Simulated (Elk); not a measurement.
An input for Elk 11.2.3 (patched build) (TlBr (Pm-3m)):

```
tasks
  0

xctype
  20

rgkmax
  8.5

gmaxvr
  18.0

lmaxapw
  10

lmaxo
  8

nxlo
  2

lorbcnd
  .true.

autolinengy
  .true.

tshift
  .false.

spinorb
  .true.

ngridk
  4 4 4

swidth
  0.0005

maxscl
  80

vkloff
  0.05 0.15 0.25

nempty
  10

sppath
  './'

avec
  7.5211099760 0.0000000000 0.0000000000
  0.0000000000 7.5211099760 0.0000000000
  0.0000000000 0.0000000000 7.5211099760

atoms
  2
  'Tl.in'
  1
  0.0000000000 0.0000000000 0.0000000000
  'Br.in'
  1
  0.5000000000 0.5000000000 0.5000000000
```

```sh
OMP_NUM_THREADS=8 elk > log
```

Estimate wall time and host memory on 8 threads of Arm Neoverse V2, shared host.

It took 99 s; on shared hardware allow 50 s to 3.3 min. Peak host memory was 0.91 GiB.

[Paths, hosts, dates, memory and timing lines, banners, echoed tables and standing remarks are left out of the program output.]

[Logs are printed without paths, hosts, clocks, repeated set-up lines and the standing remarks that a program may print on its own settings, such as how far it seeks lower states.]

[Runs of the session that timed out or met a known fault of the program may be left out.]

[Hosts, paths, dates, database ids (printed as entryN), source tags and the programs' standing remarks are cut or masked in the printed files.]
